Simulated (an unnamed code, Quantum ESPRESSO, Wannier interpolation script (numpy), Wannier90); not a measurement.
# SrTl in the unnamed code and in Quantum ESPRESSO with Wannier90, part 2 of 2

Aim: run one cell of SrTl through two programs and see how far the Hall conductivities agree.

unnamed code, and Quantum ESPRESSO with Wannier90; PBE, plane waves, spinors with spin–orbit coupling; Wannier interpolation.

So far. Step 4 (Interpolation on dense meshes): On the meshes from coarse to fine the spin Hall component z:xy at 300 K reads 119, 111 and 112 (hbar/e) S/cm. The last step changes it by under 1 %, so at the Fermi energy the sum has settled for this model. Step 5 (Self-consistent run, Quantum ESPRESSO): The run, held to time reversal, converged; its Fermi energy lies at 9.44 eV on this program's zero.

The database entry behind the starting cell is an old determination (1933), so it need not match the best structure at ambient conditions.

### Step 9. Sums over the zone

Level of this step: Wannier interpolation of PBE plane-wave DFT on spinors with spin-orbit coupling, PseudoDojo norm-conserving fully relativistic potentials; rigid bands, intrinsic parts (Wannier interpolation script (numpy)).

The same sums are made on Wannier90's model.

A script takes Wannier90's subspace and gauge as they are, with no iterations of its own, and reads the exact spin matrices. Pairs of states closer than 0.02 eV are damped in the spin and orbital sums (the key broadening serves the optics alone). Meshes are rounded to multiples of the Wannier mesh, and the results are averaged over the point group, which imposes its zeros and equalities. 

berry.in

```
seed = w
model = wannier90
reduce_mesh = true
fermi_energy = 9.43766
temperature = 300
threads = 2
electrons = 5
meshes = 24 24 24  52 52 52  76 76 76
outer_window = 1.26 30.8
frozen_window = 1.26 12.44
broadening = 0.05
```

Command:

```sh
$ python berry.py berry.in
```

The program printed:

```text
Wannier interpolation of Berry-phase quantities

 bands 54, functions 26, k-points 64 (4 4 4), neighbours 6
 states in the outer window: 46 to 52; frozen: 8 to 12
 subspace: Omega_I = 42.0131 A^2 [...]; least singular value of the projections 2.54e-02; [...]; share on the trial orbitals 0.9303
 total spread 69.0303 A^2
   n      centre (A)                     spread (A^2)
   1    0.0000    0.0000    0.0000     3.3923
   2    0.0000    0.0000    0.0000     3.3923
   3    0.0000    0.0000    0.0000     3.9610
   4    0.0000    0.0000    0.0000     3.9610
   5    0.0000    0.0000    0.0000     3.9610
   6    0.0000    0.0000    0.0000     3.9610
[...]
sums are averaged over 96 operations of the point group (48 with time reversal)
 Fermi level of the model for 5 electrons at 300 K: 9.2686 eV (-169 meV from the typed one)
 model ready after 3 s

 anomalous Hall conductivity at the Fermi level (S/cm)
   mesh            T = 0: yz          zx          xy    |  T: yz          zx          xy       seconds   points summed
   24   24   24          0.0         0.0         0.0  |         0.0         0.0         0.0       9.7     13824
   52   52   52          0.0         0.0         0.0  |         0.0         0.0         0.0       4.0      5376
   76   76   76          0.0         0.0         0.0  |         0.0         0.0         0.0       9.6     14080
 mesh 24 24 24: spin Hall z:xy x:yz y:zx     156.5     156.5     156.5; orbital     598.6     598.6     598.6; Nernst   0.000   0.000   0.000
 mesh 52 52 52: spin Hall z:xy x:yz y:zx     146.4     146.4     146.4; orbital     594.9     594.9     594.9; Nernst   0.000   0.000   0.000
 mesh 76 76 76: spin Hall z:xy x:yz y:zx     147.3     147.3     147.3; orbital     595.9     595.9     595.9; Nernst   0.000   0.000   0.000
 largest part removed by the averaging on the shifted mesh 24 24 24 (noise of model and mesh): ahc 0, shc 2, ohc 8

 at the Fermi level, T = 300 K: states below 4.999, density of states 1.145 /eV a cell
[...]
plasma energies xx yy zz (eV):    4.844    4.844    4.844
[...]
spin Hall conductivity ((hbar/e) S/cm); rows current, columns field
   x         0.0        0.0        0.0
             0.0        0.0      147.3
             0.0     -147.3        0.0
   y         0.0        0.0     -147.3
             0.0        0.0        0.0
           147.3        0.0        0.0
   z         0.0      147.3        0.0
          -147.3        0.0        0.0
             0.0        0.0        0.0
 orbital (atom-centred) Hall conductivity ((hbar/e) S/cm); rows current, columns field
   x         0.0        0.0        0.0
             0.0        0.0      595.9
             0.0     -595.9        0.0
   y         0.0        0.0     -595.9
             0.0        0.0        0.0
           595.9        0.0        0.0
   z         0.0      595.9        0.0
          -595.9        0.0        0.0
             0.0        0.0        0.0
[...]
done after 26 s
```

Wall time 27 s (2 threads of Arm Neoverse V1, shared host); peak memory 0.21 GiB.

Counting electrons on the dense mesh moves the Fermi energy by -169 meV from the typed one; the mesh and smearing of the self-consistent run and the miss of the model all enter. All sums of the script use the moved value.

The model follows the run's bands within 1.5 eV of the Fermi energy to 29 meV r.m.s. and 102 meV at worst, inside the 50 and 400 meV that were set as limits.

On the meshes from coarse to fine the spin Hall component z:xy at 300 K reads 156, 146 and 147 (hbar/e) S/cm. The last step changes it by under 1 %, so at the Fermi energy the sum has settled for this model.

### Step 10. The two chains compared

Potentials: PAW in the unnamed code, norm-conserving in Quantum ESPRESSO. Cutoffs 420 and 789.1 eV, self-consistent meshes 5×5×5 and 5×5×5, smearing 0.05 and 0.05 eV.

```tsv
quantity	unnamed code	Quantum ESPRESSO
spin Hall conductivity ((hbar/e) S/cm)	112	147
miss along the path near the Fermi energy, r.m.s. (eV)	0.01561	0.0288
```

The runs together, line z:xy. The spin Hall conductivity, z:xy by shift of the Fermi energy, zero at the neutral filling; values in (hbar/e) S/cm:

```tsv
shift of the Fermi energy (eV)	unnamed code	Quantum ESPRESSO
-1.50	45.5	52.7
-1.35	2.4	15.3
-1.20	-74.2	-65.7
-1.05	-136	-127
-0.95	-145	-136
-0.80	-135	-127
-0.65	-59.1	-49.4
-0.50	65.6	75.9
-0.35	106	126
-0.20	118	147
-0.05	114	149
0.00	112	147
0.05	109	143
0.20	209	227
0.35	272	270
0.50	257	226
0.65	180	108
0.80	85.5	28.2
0.95	16.2	-22.8
1.05	-21.3	-44.9
1.20	-42	-42
1.35	10.4	5.3
1.50	27.1	19.6
```

### Step 11. By hand

The volume an atom is 32.77 Å³, and its cube root, d = 3.20 Å, serves as a length scale. One conductance quantum over that length gives (e²/h)/d = 3.874×10⁻⁵ S / 3.20×10⁻⁸ cm = 1211 S/cm. The computed 147 (ħ/e) × S/cm is 0.12 of that. For a sample with a resistivity of 50 μΩ cm (σ = 2×10⁴ S/cm, a value assumed for the example) the spin Hall angle, θ = (2e/ħ) σ_s/σ, would be 2 × 147/20000 = 1.5 %; authors who leave out the factor 2 quote half of that.

### Step 12. Results

```
spin Hall conductivity, unnamed          : 112 (hbar/e) S/cm
spin Hall conductivity, Quantum ESPRESSO : 147 (hbar/e) S/cm
```

**Reading.** The spin Hall conductivities, 112 and 147, differ by 24 % of the larger, more than the last mesh step of either sum. The cause can lie in the models or in the self-consistent states themselves; these runs don't tell which. Over the scan the two curves (z:xy) lie furthest apart at a shift of 0.65 eV (180 against 108), which is 27 % of the larger curve's peak. Both models are summed by one script on like meshes, so this tests the states and the Wannier functions, not the sum. The spin operators differ too: projected for the unnamed code, exact for Quantum ESPRESSO. postw90, at 0 K, on coarse meshes and at the typed Fermi energy (+169 meV from the one used above), gives a spin Hall component z:xy of 214 on 20×20×20; sums at 0 K on such meshes scatter, so these are rough checks. The orbital Hall values in the logs, 875 and 596, rest on different operators (the key l_leaves_out is set in one alone) and can't be compared. Only the intrinsic part is computed; wherever there are carriers, scattering adds side-jump and skew parts of either sign.

[Logs and program files are shortened in this print: banners, set-up blocks, solver, clock and traceback lines can be left out without a mark of their own.]

[Logs are printed without paths, hosts, clocks, repeated set-up lines and the standing remarks that a program may print on its own settings, such as how far it seeks lower states.]

[Hosts, paths, dates, database ids (printed as entryN), source tags and the programs' standing remarks are cut or masked in the printed files.]

[Where a cell is said to come from a database of computed structures, the database is the Materials Project.]

[Lattice constants of own cells that a recipe calls measured were typed without a cited source.]

[This study's Quantum ESPRESSO runs used version 7.5.]
